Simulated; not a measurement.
# SiO2 (P3_121): B_i (void), q = +1

Wanted: the geometry of B_i (void) at charge +1 in SiO2 (P3_121), and the states that it brings. We take a cell of 72 host atoms with 1 B put in.

Main program and level: unnamed code; plane-wave PAW DFT, r2SCAN; relaxation and single points of a defect supercell at fixed charge in a uniform background.

## Step 1: Starting point

The cell holds 73 atoms: 24 Si, 48 O and 1 B. Cell: a = 9.842 Å, b = 9.842 Å, c = 10.833 Å, α = 90.0°, β = 90.0°, γ = 120.0°. It derives from SiO2 (space group P3_121). Nearest the centre at fractional (1.000, 0.173, 0.083): B73 at 0.00 Å, O54 at 2.26 Å, O6 at 2.26 Å, O59 at 2.27 Å, O7 at 2.27 Å, O13 at 2.39 Å, O44 at 2.39 Å, Si1 at 2.47 Å. The cell carries charge +1.

Structure file:

```xyz
73
Lattice="9.8422 0.0000 0.0000 -4.9211 8.5236 0.0000 0.0000 0.0000 10.8331" Properties=species:S:1:pos:R:3 pbc="T T T"
Si    1.3066    2.2631    0.0000
Si   -1.1539    1.9987    3.6110
Si    2.3079    0.0000    1.8055
O     0.3072    1.7610    4.2497
O     0.7818    3.6474    0.6387
O    -1.0891    3.1152    2.4442
O     1.3715    1.1466    1.1668
O     3.2424    0.6144    2.9723
O     2.7678    2.5008    4.7778
Si    1.3066    2.2631    5.4165
Si   -1.1539    1.9987    9.0276
Si    2.3079    0.0000    7.2220
O     0.3072    1.7610    9.6663
O     0.7818    3.6474    6.0552
O    -1.0891    3.1152    7.8608
O     1.3715    1.1466    6.5833
O     3.2424    0.6144    8.3889
O     2.7678    2.5008   10.1944
Si   -1.1539    6.5249    0.0000
Si   -3.6145    6.2605    3.6110
Si   -0.1527    4.2618    1.8055
O    -2.1533    6.0228    4.2497
O    -1.6787    7.9092    0.6387
O    -3.5496    7.3770    2.4442
O    -1.0891    5.4084    1.1668
O     0.7818    4.8762    2.9723
O     0.3072    6.7626    4.7778
Si   -1.1539    6.5249    5.4165
Si   -3.6145    6.2605    9.0276
Si   -0.1527    4.2618    7.2220
O    -2.1533    6.0228    9.6663
O    -1.6787    7.9092    6.0552
O    -3.5496    7.3770    7.8608
O    -1.0891    5.4084    6.5833
O     0.7818    4.8762    8.3889
O     0.3072    6.7626   10.1944
Si    6.2277    2.2631    0.0000
Si    3.7672    1.9987    3.6110
Si    7.2290    0.0000    1.8055
O     5.2283    1.7610    4.2497
O     5.7029    3.6474    0.6387
O     3.8320    3.1152    2.4442
O     6.2926    1.1466    1.1668
O     8.1635    0.6144    2.9723
O     7.6889    2.5008    4.7778
Si    6.2277    2.2631    5.4165
Si    3.7672    1.9987    9.0276
Si    7.2290    0.0000    7.2220
O     5.2283    1.7610    9.6663
O     5.7029    3.6474    6.0552
O     3.8320    3.1152    7.8608
O     6.2926    1.1466    6.5833
O     8.1635    0.6144    8.3889
O     7.6889    2.5008   10.1944
Si    3.7672    6.5249    0.0000
Si    1.3066    6.2605    3.6110
Si    4.7684    4.2618    1.8055
O     2.7678    6.0228    4.2497
O     3.2424    7.9092    0.6387
O     1.3715    7.3770    2.4442
O     3.8320    5.4084    1.1668
O     5.7029    4.8762    2.9723
O     5.2283    6.7626    4.7778
Si    3.7672    6.5249    5.4165
Si    1.3066    6.2605    9.0276
Si    4.7684    4.2618    7.2220
O     2.7678    6.0228    9.6663
O     3.2424    7.9092    6.0552
O     1.3715    7.3770    7.8608
O     3.8320    5.4084    6.5833
O     5.7029    4.8762    8.3889
O     5.2283    6.7626   10.1944
B     8.9886    1.4785    0.9028
```

The host's dielectric constants go in as inputs: (2.49, 2.49, 2.52) for the electrons alone, (4.64, 4.64, 4.86) with the ions, computed on the host (DFPT, PBEsol, on the r2SCAN cell), and a cell off the functional's own equilibrium shifts the ionic part.

The cell's shortest repeat is 9.8 Å.

## Step 2: Geometry, r2SCAN

Each atom starts 0.05 Å or so off its site in a random direction: a symmetric start keeps its symmetry, and would miss off-centre moves and Jahn–Teller distortions. Forces are taken at one point at (¼, ¼, ¼). The cell holds 1 electron fewer than the neutral one, with a uniform background that keeps it neutral on the whole.

qp1.relax/input.yaml

```yaml
crystal:
  lattice:
    - [4.92110207, 0.0, 0.0]
    - [-2.46055103, 4.2617994, 0.0]
    - [0.0, 0.0, 5.41653476]
  atoms:
    - { symbol: Si, position: [0.53102872, 0.53102872, 0.0] }
    - { symbol: Si, position: [0.0, 0.46897128, 0.66666667] }
    - { symbol: Si, position: [0.46897128, 0.0, 0.33333333] }
    - { symbol: O, position: [0.26903805, 0.413213, 0.78458424] }
    - { symbol: O, position: [0.586787, 0.85582505, 0.11791757] }
    - { symbol: O, position: [0.14417495, 0.73096195, 0.4512509] }
    - { symbol: O, position: [0.413213, 0.26903805, 0.21541576] }
    - { symbol: O, position: [0.73096195, 0.14417495, 0.5487491] }
    - { symbol: O, position: [0.85582505, 0.586787, 0.88208243] }
  supercell: [2, 2, 2]
  defects:
    - { interstitial: { symbol: B, position: [1.0, 0.173454, 0.083333] } }
total_charge: 1
basis:
  ecutwfc: 500
  xc_grid: 2
hamiltonian:
  xc: r2scan
  pseudopotentials: { kind: paw, paw: { folder: soft_1 } }
kpoints:
  mp_grid: { grid: [1, 1, 1], shift: [0.25, 0.25, 0.25] }
scf:
  occupations: { method: fixed }
  max_iter: 80
output:
  forces: true
  charged_corrections: { epsilon: [2.49, 2.49, 2.52], static_epsilon: [4.64, 4.64, 4.86] }
relax:
  f_tol: 0.02
  max_steps: 80
  random_displacement: { amplitude: 0.05, seed: 3677 }
checkpoint:
  write: "../qp1.relax.run"
  compress: false
  write_wavefunctions: true
  write_every: 100000
```

Command:

```
> dft run input.yaml --threads 4 --pin off --max-ram 15073MiB --backend cpu --events-out ev --progress --plain --runs-dir out
```

Numbers of over 12 decimals in the logs are rounded to 6 here.

What it wrote:

```text
[... repeated set-up lines and file paths are left out, and long positions are rounded to six places ...]
Engine: dft, aarch64-unknown-linux-gnu
Pseudopotentials: kind: paw
Pseudopotential: Si, paw, valence charge 4, recommended cutoff 500 eV (meta_gga), soft_1/Si.paw
Pseudopotential: O, paw, valence charge 6, recommended cutoff 500 eV (meta_gga), soft_1/O.paw
Pseudopotential: B, paw, valence charge 3, recommended cutoff 500 eV (meta_gga), soft_1/B.paw
Functional definition: r2SCAN
  parameter k0 = 0.174
  parameter k1 = 0.065
  parameter a1 = 4.9479
  exchange = r2scan_x(k0 = k0, k1 = k1, a1 = a1)
  correlation = r2scan_c
Crystal: 73 atoms, lattice volume = 908.797 Å³
Basis set: ecut = 500 eV, 23025 PW (Γ), exchange–correlation on 144×144×160 points (8 copies of the dense FFT grid, shifted against one another)
Bands: 266, of which v1, the nominal top of the filled ones, is band 193 counted from 1 (192 counted from 0)
Symmetry: 1 space group operations
k-points: 1
Non-local potential: Si, projectors of the file, l = 0: 2, l = 1: 2, l = 2: 1
Non-local potential: O, projectors of the file, l = 0: 2, l = 1: 2, l = 2: 1
Non-local potential: B, projectors of the file, l = 0: 2, l = 1: 2, l = 2: 1
PAW form: soft (Blöchl's): semilocal exchange-correlation on the pseudo side does not see the compensation charge
PAW frozen core: Si, regenerated for the run's functional (the file was generated under x = pbe(κ = 0.804, μ = 0.219515), c = pbe(β = 0.066725))
PAW frozen core: O, regenerated for the run's functional (the file was generated under x = pbe(κ = 0.804, μ = 0.219515), c = pbe(β = 0.066725))
PAW frozen core: B, regenerated for the run's functional (the file was generated under x = pbe(κ = 0.804, μ = 0.219515), c = pbe(β = 0.066725))
PAW one-centre angular grid: Si, 302 points (default); XC on 160 Gauss nodes
PAW one-centre angular grid: O, 302 points (default); XC on 160 Gauss nodes
PAW one-centre angular grid: B, 302 points (default); XC on 223 of its mesh's 2233 points in the sphere
Initial density: superposition of atomic densities (chi_scale 0.1, normalization cell, long waves kept (reshape's long-wave potential 0.21 eV rms))
Initial wavefunctions: pseudopotential atomic-orbital guess
Functional: x = r2scan, c = r2scan; τ floored in thin density (d = 2e-4 eV/Å³)
SCF iter   1: F=—  HF=-42907.221210 eV  |F-HF|=—  |Δ(HF+E_count)|=         —  Δρ=1.35e-1  dr2=1.51e2  dr2_τ=1.70e1  ethr=3.10e-3  ⟨swp⟩=5.0  Hψ=867  notcnv=0  defer=71
preconditioner: auto → Resta (q_TF=auto, 2.365 Å⁻¹)  ε∞=2.6  [insulator: Δε(μ)=3.912 eV  Ē_g=19.128 eV  n_scr=212 (ndim 8)  ℏωp=24.2 eV  f_vac=0.004  ε∞_Penn≈2.6]
SCF iter   2: F=—  HF=-42871.193964 eV  |F-HF|=—  |Δ(HF+E_count)|=    3.60e1  Δρ=4.47e-2  dr2=8.90e0  dr2_τ=3.15e0  ethr=3.10e-3  ⟨swp⟩=4.0  Hψ=620  notcnv=0  defer=70
SCF iter   3: F=—  HF=-42874.303976 eV  |F-HF|=—  |Δ(HF+E_count)|=    3.11e0  Δρ=2.23e-2  dr2=2.47e0  dr2_τ=1.79e-1  ethr=2.30e-3  ⟨swp⟩=2.0  Hψ=276  notcnv=0  defer=71
SCF iter   4: F=—  HF=-42874.789397 eV  |F-HF|=—  |Δ(HF+E_count)|=   4.85e-1  Δρ=2.95e-3  dr2=5.60e-2  dr2_τ=8.08e-3  ethr=6.40e-4  ⟨swp⟩=4.0  Hψ=393  notcnv=0  defer=71
SCF iter   5: F=—  HF=-42874.789186 eV  |F-HF|=—  |Δ(HF+E_count)|=   2.12e-4  Δρ=1.17e-3  dr2=8.78e-3  dr2_τ=1.20e-3  ethr=1.45e-5  ⟨swp⟩=3.0  Hψ=394  notcnv=0  defer=71
SCF iter   6: F=—  HF=-42874.792483 eV  |F-HF|=—  |Δ(HF+E_count)|=   3.30e-3  Δρ=2.89e-4  dr2=6.84e-4  dr2_τ=7.06e-5  ethr=2.28e-6  ⟨swp⟩=2.0  Hψ=442  notcnv=0  defer=71
SCF iter   7: F=—  HF=-42874.793002 eV  |F-HF|=—  |Δ(HF+E_count)|=   5.19e-4  Δρ=1.44e-4  dr2=1.46e-4  dr2_τ=1.74e-5  ethr=1.77e-7  ⟨swp⟩=2.0  Hψ=390  notcnv=0  defer=71
SCF iter   8: F=-42874.793010 eV  HF=-42874.793006 eV  |F-HF|=3.96e-6  |Δ(HF+E_count)|=   4.01e-6  Δρ=2.53e-5  dr2=4.26e-6  dr2_τ=5.34e-7  ethr=2.59e-9  ⟨swp⟩=4.0  Hψ=999  notcnv=0
SCF 1 converged in 8 iterations: F = -42874.793010 eV  dr2 = 4.26e-6
  greatest PAW one-centre occupation: 0.874 electrons in one spin orbital (limit 2), on the O atom at site 53 (counted from 0), in its partial waves of l = 0
relax step   1: F+E_penalty+E_count = -42874.79300994 eV  Δ(F+E_penalty+E_count) = +0.000e0 eV  max|allowed force component| = 4.909e0 eV/Å  Δτ_max = 0.0000 Å  (8 SCF iters, dr2 threshold 1.00e-5 eV, accepted)
[... the SCF cycles and remarks between the steps are left out from here to the last step ...]
relax step   2: F+E_penalty+E_count = -42876.55260569 eV  Δ(F+E_penalty+E_count) = -1.760e0 eV  max|allowed force component| = 2.971e0 eV/Å  Δτ_max = 0.0617 Å  (6 SCF iters, dr2 threshold 1.00e-4 eV, accepted)
relax step   3: F+E_penalty+E_count = -42877.78424188 eV  Δ(F+E_penalty+E_count) = -1.232e0 eV  max|allowed force component| = 4.946e-1 eV/Å  Δτ_max = 0.1675 Å  (6 SCF iters, dr2 threshold 1.00e-4 eV, accepted)
relax step   4: F+E_penalty+E_count = -42877.94176345 eV  Δ(F+E_penalty+E_count) = -1.575e-1 eV  max|allowed force component| = 3.960e-1 eV/Å  Δτ_max = 0.2000 Å  (6 SCF iters, dr2 threshold 1.53e-5 eV, accepted)
relax step   5: F+E_penalty+E_count = -42878.06199576 eV  Δ(F+E_penalty+E_count) = -1.202e-1 eV  max|allowed force component| = 3.147e-1 eV/Å  Δτ_max = 0.1951 Å  (6 SCF iters, dr2 threshold 9.80e-6 eV, accepted)
relax step   6: F+E_penalty+E_count = -42878.09879909 eV  Δ(F+E_penalty+E_count) = -3.680e-2 eV  max|allowed force component| = 4.093e-1 eV/Å  Δτ_max = 0.0520 Å  (6 SCF iters, dr2 threshold 6.25e-5 eV, accepted)
relax step   7: F+E_penalty+E_count = -42878.23079621 eV  Δ(F+E_penalty+E_count) = -1.320e-1 eV  max|allowed force component| = 8.758e-1 eV/Å  Δτ_max = 0.1973 Å  (6 SCF iters, dr2 threshold 1.00e-4 eV, accepted)
relax step   8: F+E_penalty+E_count = -42878.55974735 eV  Δ(F+E_penalty+E_count) = -3.290e-1 eV  max|allowed force component| = 1.227e0 eV/Å  Δτ_max = 0.1989 Å  (6 SCF iters, dr2 threshold 1.00e-4 eV, accepted)
relax step   9: F+E_penalty+E_count = -42878.77495685 eV  Δ(F+E_penalty+E_count) = -2.152e-1 eV  max|allowed force component| = 1.545e0 eV/Å  Δτ_max = 0.1978 Å  (6 SCF iters, dr2 threshold 1.00e-4 eV, accepted)
relax step  10: F+E_penalty+E_count = -42878.95247153 eV  Δ(F+E_penalty+E_count) = -1.775e-1 eV  max|allowed force component| = 4.070e-1 eV/Å  Δτ_max = 0.0747 Å  (6 SCF iters, dr2 threshold 1.00e-4 eV, accepted)
relax step  11: F+E_penalty+E_count = -42879.01784298 eV  Δ(F+E_penalty+E_count) = -6.537e-2 eV  max|allowed force component| = 3.841e-1 eV/Å  Δτ_max = 0.2000 Å  (6 SCF iters, dr2 threshold 1.15e-5 eV, accepted)
relax step  12: F+E_penalty+E_count = -42879.05513426 eV  Δ(F+E_penalty+E_count) = -3.729e-2 eV  max|allowed force component| = 2.352e-1 eV/Å  Δτ_max = 0.0553 Å  (6 SCF iters, dr2 threshold 1.02e-5 eV, accepted)
relax step  13: F+E_penalty+E_count = -42879.09944983 eV  Δ(F+E_penalty+E_count) = -4.432e-2 eV  max|allowed force component| = 1.078e-1 eV/Å  Δτ_max = 0.0978 Å  (6 SCF iters, dr2 threshold 2.08e-5 eV, accepted)
relax step  14: F+E_penalty+E_count = -42879.10406613 eV  Δ(F+E_penalty+E_count) = -4.616e-3 eV  max|allowed force component| = 1.384e-1 eV/Å  Δτ_max = 0.1272 Å  (7 SCF iters, dr2 threshold 2.44e-6 eV, accepted)
relax step  15: F+E_penalty+E_count = -42879.11116841 eV  Δ(F+E_penalty+E_count) = -7.102e-3 eV  max|allowed force component| = 9.662e-2 eV/Å  Δτ_max = 0.0566 Å  (6 SCF iters, dr2 threshold 4.03e-6 eV, accepted)
relax step  16: F+E_penalty+E_count = -42879.11493850 eV  Δ(F+E_penalty+E_count) = -3.770e-3 eV  max|allowed force component| = 1.682e-1 eV/Å  Δτ_max = 0.0745 Å  (6 SCF iters, dr2 threshold 4.55e-6 eV, accepted)
relax step  17: F+E_penalty+E_count = -42879.11791300 eV  Δ(F+E_penalty+E_count) = -2.974e-3 eV  max|allowed force component| = 8.048e-2 eV/Å  Δτ_max = 0.0217 Å  (5 SCF iters, dr2 threshold 1.38e-5 eV, accepted)
relax step  18: F+E_penalty+E_count = -42879.11845163 eV  Δ(F+E_penalty+E_count) = -5.386e-4 eV  max|allowed force component| = 4.219e-2 eV/Å  Δτ_max = 0.0169 Å  (5 SCF iters, dr2 threshold 1.48e-6 eV, accepted)
relax step  19: F+E_penalty+E_count = -42879.11871021 eV  Δ(F+E_penalty+E_count) = -2.586e-4 eV  max|allowed force component| = 1.135e-2 eV/Å  Δτ_max = 0.0058 Å  (5 SCF iters, dr2 threshold 4.08e-7 eV, accepted)
iter 1 solved again at ethr=9.85e-11 eV; its pass at ethr=3.10e-3 eV (dr2=3.80e-7 eV) is discarded
SCF iter   1: F=—  HF=-42879.118710 eV  |F-HF|=—  |Δ(HF+E_count)|=         —  Δρ=7.69e-6  dr2=3.80e-7  dr2_τ=5.19e-8  ethr=9.85e-11  ⟨swp⟩=1.0  Hψ=606  notcnv=0  defer=65
SCF iter   2: F=-42879.118710 eV  HF=-42879.118710 eV  |F-HF|=3.62e-8  |Δ(HF+E_count)|=   2.58e-8  Δρ=2.44e-6  dr2=5.29e-8  dr2_τ=8.23e-9  ethr=2.59e-11  ⟨swp⟩=3.0  Hψ=991  notcnv=0
SCF 20 converged in 2 iterations: F = -42879.118710 eV  dr2 = 5.29e-8
relax step  20: F+E_penalty+E_count = -42879.11871035 eV  Δ(F+E_penalty+E_count) = -1.480e-7 eV  max|allowed force component| = 1.135e-2 eV/Å  Δτ_max = 0.0000 Å  (2 SCF iters, accepted)
NSCF: frozen V_eff on 1 k-points
the band table was solved once a step of the walk had ended and its energy, with any forces and stress, was formed, with the checks that follow a solve (1454 applications of the Hamiltonian). They found nothing against the state; [...]
iter 1 solved again at ethr=1.37e-11 eV; its pass at ethr=3.10e-3 eV (dr2=5.30e-8 eV) is discarded
SCF iter   1: F=—  HF=-42879.118710 eV  |F-HF|=—  |Δ(HF+E_count)|=         —  Δρ=2.45e-6  dr2=5.29e-8  dr2_τ=8.24e-9  ethr=1.37e-11  ⟨swp⟩=1.0  Hψ=738  notcnv=0
SCF iter   2: F=-42879.118710 eV  HF=-42879.118710 eV  |F-HF|=1.71e-8  |Δ(HF+E_count)|=   2.60e-8  Δρ=1.54e-6  dr2=2.05e-8  dr2_τ=1.02e-9  ethr=1.37e-11  ⟨swp⟩=4.0  Hψ=612  notcnv=0
SCF 21 converged in 2 iterations: F = -42879.118710 eV  dr2 = 2.05e-8
NSCF: frozen V_eff on 1 k-points
the band table was solved once a step of the walk had ended and its energy, with any forces and stress, was formed, with the checks that follow a solve (935 applications of the Hamiltonian). They found nothing against the state; [...]
SCF converged after 2 iterations
Free energy (F): -42879.118710 eV
Harris-Foulkes:  -42879.118710 eV  (|F-HF|=1.71e-8)
Internal energy: -42879.118710 eV  (E = F + TS)
E sigma→0 (E₀):  -42879.118710 eV
Fermi energy:    3.924522 eV
--- Per-component energies (eV) ---
  E_band       = -1913.224947
  E_kinetic    = 9428.431801
  E_local      = -23333.302094  (includes V_loc(G=0)·N_el)
  E_nonlocal   = 3000.905374
  E_hartree    = 8560.154493
  E_xc         = -4741.744594
  E_vxc        = -6247.533089  (∫ρ·V_xc dr)
  E_paw        = -20483.094819  (= ΣΔE_a)
  E_vpaw       = -2271.882002  (= ΣTr[D̂ρ^β])
  E_aug_tail   = 0.013504  (compensation charges beyond the density's cutoff)
  E_vtau       = 389.832289  (kinetic-family band-sum trace: ∫τ·v_τ [+ j·A + Jᵃ·Aᵃ] dr)
  E_ewald      = -15307.096365
  E_core_change = -3.386011  (= ΣΔE_core)
  E_smearing   = -0.000000  (= −TS)
  E_closure    = -0.000000  (closes the sum)
  E_deformation_potential = 11.999900  (in the stress; not in F)
  Σ components = -42879.118710   (vs F -42879.118710, Δ=0.00e0)
--- Forces (eV/Å), atoms counted from 1 ---
  atom   1  Si     0.00225414     0.00560323    -0.00235108
  atom   2  Si     0.00064924    -0.00085881    -0.00275625
  [... 2 atoms left out ...]
  atom   5  O      0.00036546     0.00008169     0.00458242
  atom   6  O      0.00001122    -0.00163992    -0.00046374
  atom   7  O      0.00211867    -0.00515997     0.00275167
  [... 5 atoms left out ...]
  atom  13  O     -0.01017495    -0.00111038    -0.00021319
  [... 25 atoms left out ...]
  atom  39  Si     0.00251116    -0.00040458    -0.00141392
  [... 4 atoms left out ...]
  atom  44  O     -0.00379235     0.00165729     0.00124645
  [... 9 atoms left out ...]
  atom  54  O      0.00514550     0.00192780    -0.00778033
  [... 4 atoms left out ...]
  atom  59  O      0.00810349     0.00605263    -0.00897223
  [... 13 atoms left out ...]
  atom  73  B     -0.00744685    -0.00631557     0.00832727
  max |Σ_I F_I| component: 1.56e-3 eV/Å
--- Charged-cell corrections in eV (Makov–Payne, q = +1.000 e, ε = [4.640, 4.640, 4.860]) ---
  F (periodic)     = -42879.118710  (uncorrected; the corrections below are reported, never added to it)
  E_corr1          = +0.447975  (monopole, q²α_M/2ε̄L, of the cell on which ε is isotropic)
  F Makov-Payne    = -42878.670736  (F + E_corr1; no measured alignment; for a localised charge, not one spread in a band: unchecked)
  no potential alignment in this run, which stands beside a crystal: run the host's input off dft write-host-input, and read the two finished runs by dft place-levels (neither reads a slab, a wire or a sheet, whose cell leaves a vacuum)
--- Band table (eV) ---
  k-point 0: bands = ["-20.1665", "-18.1687", "-18.0211", "-17.8749", [... 258 left out ...] "15.0093", "15.0329", "15.1277", "15.1488"]
--- Relaxed structure (20 steps of the walk, 20 accepted, 0 SCFs on fresh bases) ---
  F+E_penalty+E_count = -42879.11871035 eV   max|allowed force component| = 1.135e-2 eV/Å
  atoms:
    - { symbol: Si, position: [0.287640, 0.283590, -0.002238] }
    - { symbol: Si, position: [0.002163, 0.233992, 0.333957] }
    [... 2 atoms left out ...]
    - { symbol: O, position: [0.310812, 0.440362, 0.064473] }
    - { symbol: O, position: [0.073085, 0.358030, 0.221776] }
    - { symbol: O, position: [0.228879, 0.148232, 0.103033] }
    [... 5 atoms left out ...]
    - { symbol: O, position: [0.173615, 0.246387, 0.879394] }
    [... 25 atoms left out ...]
    - { symbol: Si, position: [0.721047, 0.001429, 0.178964] }
    [... 4 atoms left out ...]
    - { symbol: O, position: [0.860513, 0.069575, 0.276263] }
    [... 9 atoms left out ...]
    - { symbol: O, position: [0.940109, 0.304223, 0.939502] }
    [... 4 atoms left out ...]
    - { symbol: O, position: [0.788570, 0.908610, 0.065936] }
    [... 13 atoms left out ...]
    - { symbol: B, position: [-0.073160, 0.023786, 0.021255] }
```

Run time: 5.5 min. Hardware: 4 threads of Arm Neoverse V2, shared host; peak memory 2.1 GiB.

Relaxation path:

```csv
step,energy less that of the first step (eV),largest force component (eV/Å)
1,0.0000,4.9095
2,-1.7596,2.9709
3,-2.9912,0.4946
4,-3.1488,0.3960
5,-3.2690,0.3147
6,-3.3058,0.4093
7,-3.4378,0.8758
8,-3.7667,1.2273
9,-3.9819,1.5453
10,-4.1595,0.4070
11,-4.2248,0.3841
12,-4.2621,0.2352
13,-4.3064,0.1078
14,-4.3111,0.1384
15,-4.3182,0.0966
16,-4.3219,0.1682
17,-4.3249,0.0805
18,-4.3254,0.0422
19,-4.3257,0.0114
20,-4.3257,0.0113
```

The atoms that moved most (Å, from the sites as typed, ahead of the random displacement, the mean shift of all atoms taken out):

```csv
atom,dx,dy,dz,length
B73,0.007,-1.270,-0.671,1.436
O13,0.179,0.345,-0.138,0.413
Si55,-0.040,-0.339,-0.037,0.344
O18,0.145,0.165,0.030,0.222
O61,-0.086,-0.183,0.045,0.208
Si39,-0.149,0.018,0.134,0.202
Si1,0.119,0.160,-0.023,0.201
O7,0.142,0.123,-0.049,0.194
```

The largest force component ends at 0.0113 eV/Å, within the tolerance of 0.02 eV/Å. The energy fell by 4.33 eV, counted from the randomly displaced start.

Neighbours of B73 at the end:

```csv
atom,distance (Å)
O59,1.352
O72,2.531
Si39,2.574
Si55,2.584
O7,2.735
O53,2.745
Si11,2.776
O13,2.782
O54,2.839
```

Among the atoms that came to bonding distance: O59–B73 1.35 Å (from 2.27).

[end of part 1 of 2]

[Logs are printed without paths, hosts, clocks, repeated set-up lines and the standing remarks that a program may print on its own settings, such as how far it seeks lower states.]

[Hosts, paths, dates, database ids (printed as entryN), source tags and the programs' standing remarks are cut or masked in the printed files.]

[A defect's name tells the site on which it was built; relaxed atoms can leave that site.]

[For some hosts the program warned that the k-mesh of the response run may be too coarse for force constants and the static dielectric constant; such warnings are not shown here.]
